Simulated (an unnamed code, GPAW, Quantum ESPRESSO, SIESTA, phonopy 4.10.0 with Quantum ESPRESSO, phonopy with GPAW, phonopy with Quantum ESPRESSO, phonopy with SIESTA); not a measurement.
# NbB2 (P6/mmm): zone-centre modes from displaced atoms

Aim: the zone-centre modes of NbB2 (P6/mmm) from the forces on displaced atoms, in more than one program.

Program: Quantum ESPRESSO 7.5. Level of theory: DFT LDA, scalar-relativistic, plane waves, JTH PAW pseudopotentials (first level). Results are calculated unless marked as measured.

### Step 1. The structure

Symmetry: P6/mmm, No. 191, hexagonal system. Conventional cell: a = 3.110 Å, b = 3.110 Å, c = 3.270 Å, α = 90.00°, β = 90.00°, γ = 120.00°. Nearest to Nb lie 12 B at 2.43 Å. Nearest to B lie 3 B at 1.80 Å and 6 Nb at 2.43 Å. Farther neighbours are not listed.

### Step 2. A first look

A cheap run with smearing and empty bands tells whether the crystal has a gap, which sets the smearing width and the k meshes later on.

This step: DFT LDA, scalar-relativistic, plane waves, PAW; PAW set soft_1 (unnamed code).

File input.yaml:

```yaml
crystal:
  lattice:
    - [3.11, 0.0, 0.0]
    - [-1.555, 2.6933390058, 0.0]
    - [0.0, 0.0, 3.27]
  atoms:
    - { symbol: Nb, position: [0.0, 0.0, 0.0] }
    - { symbol: B, position: [0.3333333333, 0.6666666667, 0.5] }
    - { symbol: B, position: [0.6666666667, 0.3333333333, 0.5] }
kpoints:
  mp_grid: { grid: [6, 6, 6] }
hamiltonian:
  xc: lda
  pseudopotentials: { kind: paw, paw: { folder: soft_1 }, xc_functional: pbe }
scf:
  occupations: { method: gaussian, width: 0.1 }
output:
  forces: true
  stress: true
  eigenvalues: true
```

Run with:

```
$ dft run input.yaml --threads 4 --pin off --max-ram 9216MiB --backend cpu --events-out ev --progress --plain --runs-dir out
```

Numbers of over 12 decimals in the logs are rounded to 6 here.

The program printed:

```text
Engine: dft, aarch64-unknown-linux-gnu
Pseudopotentials: kind: paw
Pseudopotential: Nb, paw, valence charge 13, recommended cutoff 420 eV (normal), soft_1/Nb.paw
Pseudopotential: B, paw, valence charge 3, recommended cutoff 420 eV (normal), soft_1/B.paw
Functional definition: SPW92
  exchange = slater_x
  correlation = pw_c
Crystal: 3 atoms, lattice volume = 27.390 Å³
Basis set: ecut = 420 eV, 551 PW (Γ)
Bands: 14, of which v1, the nominal top of the filled ones, is band 10 counted from 1 (9 counted from 0)
Symmetry: 24 space group operations
Space group: P6/mmm (ITA 191), of the structure as read, at distance tolerance 3.0e-5 Å
k-points: 28 of 216
Non-local potential: Nb, projectors of the file, l = 0: 3, l = 1: 2, l = 2: 2, l = 3: 1
Non-local potential: B, projectors of the file, l = 0: 2, l = 1: 2, l = 2: 1
PAW form: soft (Blöchl's): semilocal exchange-correlation on the pseudo side does not see the compensation charge
[...]
E_core_change = 0.517362  (= ΣΔE_core)
  E_smearing   = -0.003853  (= −TS)
  E_closure    = 0.000000  (closes the sum)
  Σ components = -4744.496753   (vs F -4744.496753, Δ=0.00e0)
--- Forces (eV/Å), atoms counted from 1 ---
  atom   1  Nb    -0.00000000    -0.00000000     0.00000000
  atom   2  B     -0.00000000    -0.00000000     0.00000000
  atom   3  B      0.00000000     0.00000000     0.00000000
  max |Σ_I F_I| component: 5.55e-17 eV/Å
--- Stress (GPa, compression-positive) ---
       -7.748068       0.000000       0.000000
        0.000000      -7.748068      -0.000000
       -0.000000      -0.000000      -3.810736
  P = ⅓ Tr σ = -6.4356 GPa (-64.356 kbar)
--- Band table (eV; the first three rows and the last of 28) ---
  k-point 0: bands = [... 6 lower, 13.9387, 14.1396, 15.4214, 19.7018, 19.7018, 21.6722, 21.6722, 22.5988]
  k-point 1: bands = [... 6 lower, 14.2590, 14.2590, 16.5508, 18.3687, 18.3687, 20.7291, 20.7291, 22.6012]
  k-point 2: bands = [... 6 lower, 15.1937, 15.1937, 16.9912, 16.9912, 18.2855, 18.7937, 18.7937, 22.5101]
  k-point 27: bands = [... 6 lower, 12.3145, 14.0571, 14.0571, 20.7683, 23.1750, 23.1750, 23.5305, 23.5305]
[key lines of the parts left out:]
SCF converged after 7 iterations
Free energy (F): -4744.496753 eV
Fermi energy:    18.396313 eV
```

Wall time 0.88 s (4 threads of Arm Neoverse V2, shared host); peak memory 0.26 GiB; 1.5 s of CPU time.

Worked out from the results:

```yaml
pressure: -6.436 GPa
volume_per_atom: 9.130 Å³
gap_on_the_k_mesh: 0 eV
```

No gap opens on this mesh, so smearing is kept; the start stands at -6.4 GPa.

### Step 3. The level's own cell, Quantum ESPRESSO LDA

A level has its own equilibrium cell, which is sought here; levels that aren't relaxed below take the first one's cell. Plane waves with JTH PAW potentials: the basis doesn't move with the atoms and converges with the cutoff.

This step: DFT LDA, scalar-relativistic, plane waves, JTH PAW pseudopotentials (Quantum ESPRESSO 7.5).

File relax.py:

```python
import os
import numpy as np
from ase.io import read, write
from ase.calculators.espresso import Espresso, EspressoProfile
from ase.constraints import FixSymmetry
from ase.optimize import BFGS
from ase.filters import FrechetCellFilter

def calculator(label):
    return Espresso(profile=EspressoProfile(command='mpirun -n 4 pw.x -nk 4', pseudo_dir=os.path.abspath('pseudo')), directory=label,
                    pseudopotentials={'Nb': 'Nb.upf', 'B': 'B.upf'}, kpts=(15, 15, 14),
                    input_data=dict(ecutwfc=54.0, ecutrho=270.0, occupations='smearing', smearing='fd', degauss=0.00735, conv_thr=1e-10,
                                    mixing_beta=0.7, electron_maxstep=200, tprnfor=True, tstress=True))

atoms = read('POSCAR')
atoms.set_constraint(FixSymmetry(atoms, symprec=1e-3))
atoms.calc = calculator('relax')
opt = BFGS(FrechetCellFilter(atoms), trajectory='relax.traj')
if not opt.run(fmax=0.002, steps=80):
    raise RuntimeError('relaxation not converged')
print('cell', atoms.cell.cellpar().round(4), 'volume per atom', round(atoms.get_volume() / len(atoms), 4))
```

File POSCAR:

```
Nb B 
 1.0000000000000000
     3.1099999999999999    0.0000000000000000    0.0000000000000000
    -1.5549999999999999    2.6933390058000000    0.0000000000000000
     0.0000000000000000    0.0000000000000000    3.2700000000000000
 Nb  B  
   1   2
Direct
  0.0000000000000000  0.0000000000000000  0.0000000000000000
  0.3333333333000000  0.6666666667000000  0.4999999999999999
  0.6666666666999999  0.3333333333000000  0.4999999999999999
```

Run with:

```
$ python relax.py
```

The program printed:

```text
[clock times left out]
Step          Energy          fmax
BFGS:    0    -4737.635444        0.480350
BFGS:    1    -4737.641802        0.375752
BFGS:    2    -4737.651013        0.118510
BFGS:    3    -4737.651208        0.105253
BFGS:    4    -4737.652209        0.006759
BFGS:    5    -4737.652212        0.000828
cell [  3.0724   3.0724   3.2778  90.      90.     120.    ] volume per atom 8.9321
```

Step by step:

```tsv
step	energy less that of the first step (eV)	volume (Å³)
1	0.0000	27.39
2	-0.0064	27.24
3	-0.0156	26.74
4	-0.0158	26.75
5	-0.0168	26.80
6	-0.0168	26.80
```

```tsv
conventional cell, symmetrised	before	after	change
a (Å)	3.110	3.072	-1.2 %
b (Å)	3.110	3.072	-1.2 %
c (Å)	3.270	3.278	+0.2 %
volume (Å³/atom)	9.13	8.93	-2.2 %
```

Final coordinates:

```
CELL_PARAMETERS angstrom
3.07243 0.00000 0.00000
-1.53621 2.66080 0.00000
0.00000 0.00000 3.27780
ATOMIC_POSITIONS crystal
Nb 0.00000 0.00000 0.00000
B 0.33333 0.66667 0.50000
B 0.66667 0.33333 0.50000
```

Worked out from the results:

- volume per atom: 8.932 Å³

The cutoff is raised for this step, since the stress converges more slowly than the forces and a low one would shrink the cell.

### Step 4. Forces on displaced atoms, Quantum ESPRESSO LDA (own cell)

At the zone centre all cells move alike, so single atoms of the unit cell are moved, by 0.02 Å along the few directions that symmetry leaves unlike.

File forces.py:

```python
import os
import numpy as np
from ase.io import read, write
from ase.calculators.espresso import Espresso, EspressoProfile
from glob import glob

def calculator(label):
    return Espresso(profile=EspressoProfile(command='mpirun -n 4 pw.x -nk 4', pseudo_dir=os.path.abspath('pseudo')), directory=label,
                    pseudopotentials={'Nb': 'Nb.upf', 'B': 'B.upf'}, kpts=(15, 15, 14),
                    input_data=dict(ecutwfc=40.0, ecutrho=200.0, occupations='smearing', smearing='fd', degauss=0.00735, conv_thr=1e-10,
                                    mixing_beta=0.7, electron_maxstep=200, tprnfor=True, tstress=False))

forces = []
for name in sorted(glob('POSCAR-*')):
    atoms = read(name, format='vasp')
    atoms.calc = calculator(name.replace('POSCAR', 'disp'))
    forces.append(atoms.get_forces())
    print(name, 'energy', round(atoms.get_potential_energy(), 6), 'eV  largest force', round(float(abs(forces[-1]).max()), 5), 'eV/A', flush=True)
np.save('forces.npy', np.array(forces))
```

File POSCAR:

```
Nb B 
 1.0000000000000000
     3.0724282658749988    0.0000000000000000    0.0000000000000000
    -1.5362141079374998    2.6608009439868754    0.0000000000000000
     0.0000000000000000    0.0000000000000000    3.2777976999999998
 Nb  B  
   1   2
Direct
  0.0000000000000000  0.0000000000000000  0.0000000000000000
  0.3333333333333333  0.6666666666666666  0.5000000000000000
  0.6666666666666666  0.3333333333333333  0.5000000000000000
```

File displace.py:

```python
import phonopy
from phonopy.interface.calculator import read_crystal_structure, write_supercells_with_displacements

cell, info = read_crystal_structure('POSCAR', interface_mode='vasp')
ph = phonopy.Phonopy(cell, supercell_matrix=[1, 1, 1], primitive_matrix='P')
ph.generate_displacements(distance=0.02)
write_supercells_with_displacements('vasp', ph.supercell, ph.supercells_with_displacements)
ph.save('phonopy_disp.yaml')
print(len(ph.supercells_with_displacements), 'displaced supercells of', len(ph.supercell), 'atoms')
```

Run with:

```
$ python displace.py
$ python forces.py
```

The program printed:

```text
POSCAR-001 energy -4737.628511 eV  largest force 0.23204 eV/A
POSCAR-002 energy -4737.628723 eV  largest force 0.22292 eV/A
```

The largest force component is 0.23 eV/Å. The forces are taken at 40 Ry, well under the cutoff of the relaxation, so they carry a larger basis error.

### Step 5. From forces to phonons, Quantum ESPRESSO LDA (own cell)

Forces over shifts give the constants, symmetry fills in the rest, and the drift of the forces is removed so that the acoustic modes vanish at Γ.

File phonons.py:

```python
import numpy as np
import phonopy

ph = phonopy.load('phonopy_disp.yaml', produce_fc=False, is_nac=False)
f = np.load('forces.npy')
ph.forces = f - f.mean(axis=1, keepdims=True)
ph.produce_force_constants()
ph.symmetrize_force_constants()
ph.run_qpoints([[0, 0, 0]])
print('THz', np.round(ph.qpoints.frequencies[0], 3))
ph.set_irreps([0, 0, 0], degeneracy_tolerance=0.05)
ph.show_irreps()
```

Run with:

```
$ python phonons.py
```

The program printed:

```text
THz [-0.     0.     0.    12.99  12.99  14.886 16.801 24.496 24.496]

-------------------------------
  Irreducible representations
-------------------------------
q-point: [0. 0. 0.]
Point group: 6/mmm
Point group at q-point: 6/mmm

Original rotation matrices:

     1         2         3         4         5         6
 --------  --------  --------  --------  --------  --------
  1  0  0  -1  0  0   1 -1  0  -1  1  0   0 -1  0   0  1  0
  0  1  0   0 -1  0   1  0  0  -1  0  0   1 -1  0  -1  1  0
  0  0  1   0  0 -1   0  0  1   0  0 -1   0  0  1   0  0 -1

     7         8         9        10        11        12
 --------  --------  --------  --------  --------  --------
 -1  0  0   1  0  0  -1  1  0   1 -1  0   0  1  0   0 -1  0
  0 -1  0   0  1  0  -1  0  0   1  0  0  -1  1  0   1 -1  0
  0  0  1   0  0 -1   0  0  1   0  0 -1   0  0  1   0  0 -1

    13        14        15        16        17        18
 --------  --------  --------  --------  --------  --------
  0 -1  0   0  1  0  -1  0  0   1  0  0  -1  1  0   1 -1  0
 -1  0  0   1  0  0  -1  1  0   1 -1  0   0  1  0   0 -1  0
  0  0 -1   0  0  1   0  0 -1   0  0  1   0  0 -1   0  0  1

    19        20        21        22        23        24
 --------  --------  --------  --------  --------  --------
  0  1  0   0 -1  0   1  0  0  -1  0  0   1 -1  0  -1  1  0
  1  0  0  -1  0  0   1 -1  0  -1  1  0   0 -1  0   0  1  0
  0  0 -1   0  0  1   0  0 -1   0  0  1   0  0 -1   0  0  1

Transformation matrix:

 1.000  0.000  0.000
 0.000  1.000  0.000
 0.000  0.000  1.000

Rotation matrices after transformation matrix:

     E         i        C6        S3        C3        S6
 --------  --------  --------  --------  --------  --------
  1  0  0  -1  0  0   1 -1  0  -1  1  0   0 -1  0   0  1  0
  0  1  0   0 -1  0   1  0  0  -1  0  0   1 -1  0  -1  1  0
  0  0  1   0  0 -1   0  0  1   0  0 -1   0  0  1   0  0 -1

    C2        sgh       C3        S6        C6        S3
 --------  --------  --------  --------  --------  --------
 -1  0  0   1  0  0  -1  1  0   1 -1  0   0  1  0   0 -1  0
  0 -1  0   0  1  0  -1  0  0   1  0  0  -1  1  0   1 -1  0
  0  0  1   0  0 -1   0  0  1   0  0 -1   0  0  1   0  0 -1

   C2''       sgv       C2'       sgd      C2''       sgv
 --------  --------  --------  --------  --------  --------
  0 -1  0   0  1  0  -1  0  0   1  0  0  -1  1  0   1 -1  0
 -1  0  0   1  0  0  -1  1  0   1 -1  0   0  1  0   0 -1  0
  0  0 -1   0  0  1   0  0 -1   0  0  1   0  0 -1   0  0  1

    C2'       sgd      C2''       sgv       C2'       sgd
 --------  --------  --------  --------  --------  --------
  0  1  0   0 -1  0   1  0  0  -1  0  0   1 -1  0  -1  1  0
  1  0  0  -1  0  0   1 -1  0  -1  1  0   0 -1  0   0  1  0
  0  0 -1   0  0  1   0  0 -1   0  0  1   0  0 -1   0  0  1

Character table:

  1 (  -0.000): Not found. Try adjusting tolerance value in IRREPS.
    ( 3,   0.0) ( 3, 180.0) ( 2,   0.0) ( 2, 180.0) ( 0,   0.0) ( 0,   0.0)
    ( 1, 180.0) ( 1,   0.0) ( 0,   0.0) ( 0,   0.0) ( 2,   0.0) ( 2, 180.0)
    ( 1, 180.0) ( 1,   0.0) ( 1, 180.0) ( 1,   0.0) ( 1, 180.0) ( 1,   0.0)
    ( 1, 180.0) ( 1,   0.0) ( 1, 180.0) ( 1,   0.0) ( 1, 180.0) ( 1,   0.0)

  4 (  12.990): E1u
    ( 2,   0.0) ( 2, 180.0) ( 1,   0.0) ( 1, 180.0) ( 1, 180.0) ( 1,   0.0)
    ( 2, 180.0) ( 2,   0.0) ( 1, 180.0) ( 1,   0.0) ( 1,   0.0) ( 1, 180.0)
    ( 0,   0.0) ( 0,   0.0) ( 0,   0.0) ( 0,   0.0) ( 0,   0.0) ( 0,   0.0)
    ( 0,   0.0) ( 0,   0.0) ( 0,   0.0) ( 0,   0.0) ( 0,   0.0) ( 0,   0.0)

  6 (  14.886): A2u
    ( 1,   0.0) ( 1, 180.0) ( 1,   0.0) ( 1, 180.0) ( 1,   0.0) ( 1, 180.0)
    ( 1,   0.0) ( 1, 180.0) ( 1,   0.0) ( 1, 180.0) ( 1,   0.0) ( 1, 180.0)
    ( 1, 180.0) ( 1,   0.0) ( 1, 180.0) ( 1,   0.0) ( 1, 180.0) ( 1,   0.0)
    ( 1, 180.0) ( 1,   0.0) ( 1, 180.0) ( 1,   0.0) ( 1, 180.0) ( 1,   0.0)

  7 (  16.801): B1g
    ( 1,   0.0) ( 1,   0.0) ( 1, 180.0) ( 1, 180.0) ( 1,   0.0) ( 1,   0.0)
    ( 1, 180.0) ( 1, 180.0) ( 1,   0.0) ( 1,   0.0) ( 1, 180.0) ( 1, 180.0)
    ( 1, 180.0) ( 1, 180.0) ( 1,   0.0) ( 1,   0.0) ( 1, 180.0) ( 1, 180.0)
    ( 1,   0.0) ( 1,   0.0) ( 1, 180.0) ( 1, 180.0) ( 1,   0.0) ( 1,   0.0)

  8 (  24.496): E2g
    ( 2,   0.0) ( 2,   0.0) ( 1, 180.0) ( 1, 180.0) ( 1, 180.0) ( 1, 180.0)
    ( 2,   0.0) ( 2,   0.0) ( 1, 180.0) ( 1, 180.0) ( 1, 180.0) ( 1, 180.0)
    ( 0,   0.0) ( 0,   0.0) ( 0,   0.0) ( 0,   0.0) ( 0,   0.0) ( 0,   0.0)
    ( 0,   0.0) ( 0,   0.0) ( 0,   0.0) ( 0,   0.0) ( 0,   0.0) ( 0,   0.0)
```

Numbers from this step:

| Quantity | Value |
| --- | --- |
| highest optical zone-centre mode (no LO-TO term) | 817.1 cm⁻¹ |
| lowest optical zone-centre mode | 433.3 cm⁻¹ |

No LO-TO term; unit eigenvectors of the mass-weighted matrix. The modes at Γ (shares of kinetic energy by element, %):

```tsv
mode	frequency (cm⁻¹)	Nb %	B %
1	0.0	81	19
2	0.0	81	19
3	0.0	81	19
4	433.3	19	81
5	433.3	19	81
6	496.5	19	81
7	560.4	0	100
8	817.1	0	100
9	817.1	0	100
```

Displacements in mode 5 (433.3 cm⁻¹), the largest set to 1:
```
Nb1 -0.23  0.00  0.00
B2   1.00  0.00  0.00
B3   1.00  0.00  0.00
```

Displacements in mode 8 (817.1 cm⁻¹), the largest set to 1:
```
Nb1  0.00  0.00  0.00
B2   1.00 -0.12  0.00
B3  -1.00  0.12  0.00
```

The lowest optical mode at Γ lies at 433 cm⁻¹.

### Step 6. Relaxing the cell, GPAW LDA

A level has its own equilibrium cell, which is sought here; levels that aren't relaxed below take the first one's cell. Plane waves don't move with the atoms and converge with the cutoff; the PAW setups add fixed atomic parts.

This step: DFT LDA, scalar-relativistic, plane waves, GPAW PAW setups (GPAW 26.7.0).

File relax.py:

```python
import os
import numpy as np
from ase.io import read, write
from gpaw import GPAW, PW, FermiDirac
from ase.constraints import FixSymmetry
from ase.optimize import BFGS
from ase.filters import FrechetCellFilter

def calculator(label):
    return GPAW(mode=PW(850), xc='LDA', kpts={'size': (15, 15, 12), 'gamma': True}, occupations=FermiDirac(0.1),
                convergence={'forces': 1e-4, 'density': 1e-7}, maxiter=200, txt=label + '.txt')

atoms = read('POSCAR')
atoms.set_constraint(FixSymmetry(atoms, symprec=1e-3))
atoms.calc = calculator('relax')
opt = BFGS(FrechetCellFilter(atoms), trajectory='relax.traj')
if not opt.run(fmax=0.002, steps=80):
    raise RuntimeError('relaxation not converged')
print('cell', atoms.cell.cellpar().round(4), 'volume per atom', round(atoms.get_volume() / len(atoms), 4))
```

POSCAR is that of step 4.

Run with:

```
$ mpirun -n 4 gpaw python relax.py
```

The program printed:

```text
[clock times left out]
Step          Energy          fmax
BFGS:    0      -28.820882        0.100251
BFGS:    1      -28.821091        0.080224
BFGS:    2      -28.821320        0.014510
BFGS:    3      -28.821324        0.012956
BFGS:    4      -28.821360        0.000135
cell [  3.07     3.07     3.2677  90.      90.     120.    ] volume per atom 8.8904
cell [  3.07     3.07     3.2677  90.      90.     120.    ] volume per atom 8.8904
cell [  3.07     3.07     3.2677  90.      90.     120.    ] volume per atom 8.8904
cell [  3.07     3.07     3.2677  90.      90.     120.    ] volume per atom 8.8904
```

Hardware: 4 MPI ranks.

Step by step:

```tsv
step	energy less that of the first step (eV)	volume (Å³)
1	0.0000	26.80
2	-0.0002	26.77
3	-0.0004	26.67
4	-0.0004	26.67
5	-0.0005	26.67
```

```tsv
conventional cell, symmetrised	before	after	change
a (Å)	3.072	3.070	-0.1 %
b (Å)	3.072	3.070	-0.1 %
c (Å)	3.278	3.268	-0.3 %
volume (Å³/atom)	8.93	8.89	-0.5 %
```

Final coordinates:

```xyz
3
Lattice="3.0700 0.0000 0.0000 -1.5350 2.6587 0.0000 0.0000 0.0000 3.2677" Properties=species:S:1:pos:R:3 pbc="T T T"
Nb    0.0000    0.0000    0.0000
B     0.0000    1.7724    1.6339
B     1.5350    0.8862    1.6339
```

Worked out from the results:

| Property | Result |
| --- | --- |
| volume per atom | 8.890 Å³ |

Its volume is 0.5 % below that of the first level. The cutoff is raised for this step, since the stress converges more slowly than the forces and a low one would shrink the cell.

### Step 7. Forces on displaced atoms, GPAW LDA (own cell)

File forces.py:

```python
import os
import numpy as np
from ase.io import read, write
from gpaw import GPAW, PW, FermiDirac
from glob import glob
from ase.parallel import parprint, world

def calculator(label):
    return GPAW(mode=PW(650), xc='LDA', kpts={'size': (15, 15, 12), 'gamma': True}, occupations=FermiDirac(0.1),
                convergence={'forces': 1e-4, 'density': 1e-7}, maxiter=200, txt=label + '.txt')

forces = []
for name in sorted(glob('POSCAR-*')):
    atoms = read(name, format='vasp')
    atoms.calc = calculator(name.replace('POSCAR', 'disp'))
    forces.append(atoms.get_forces())
    parprint(name, 'energy', round(atoms.get_potential_energy(), 6), 'eV  largest force', round(float(abs(forces[-1]).max()), 5), 'eV/A', flush=True)
if world.rank == 0:
    np.save('forces.npy', np.array(forces))
```

File POSCAR:

```
Nb B 
 1.0000000000000000
     3.0699565976237975    0.0000000000000000    0.0000000000000000
    -1.5349782988118987    2.6586604020578508    0.0000000000000000
     0.0000000000000000    0.0000000000000000    3.2677277999999990
 Nb  B  
   1   2
Direct
  0.0000000000000000  0.0000000000000000  0.0000000000000000
  0.3333333333333333  0.6666666666666666  0.5000000000000000
  0.6666666666666666  0.3333333333333333  0.5000000000000000
```

displace.py is that of step 4.

Run with:

```
$ python displace.py
$ mpirun -n 4 gpaw python forces.py
```

The program printed:

```text
POSCAR-001 energy -28.786558 eV  largest force 0.23059 eV/A
POSCAR-002 energy -28.78675 eV  largest force 0.22394 eV/A
```

Numbers from this step:

| Item | Value |
| --- | --- |
| net force left over, by displaced cell | 0, 0 eV/Å |

The largest force component is 0.23 eV/Å. The forces are taken at 650 eV, well under the cutoff of the relaxation, so they carry a larger basis error.

(Part 1 of 2 ends here.)

[Host names and launcher messages were left out of these logs when they were recorded.]

[Logs are printed without paths, hosts, clocks, repeated set-up lines and the standing remarks that a program may print on its own settings, such as how far it seeks lower states.]

[Hosts, paths, dates, database ids (printed as entryN), source tags and the programs' standing remarks are cut or masked in the printed files.]
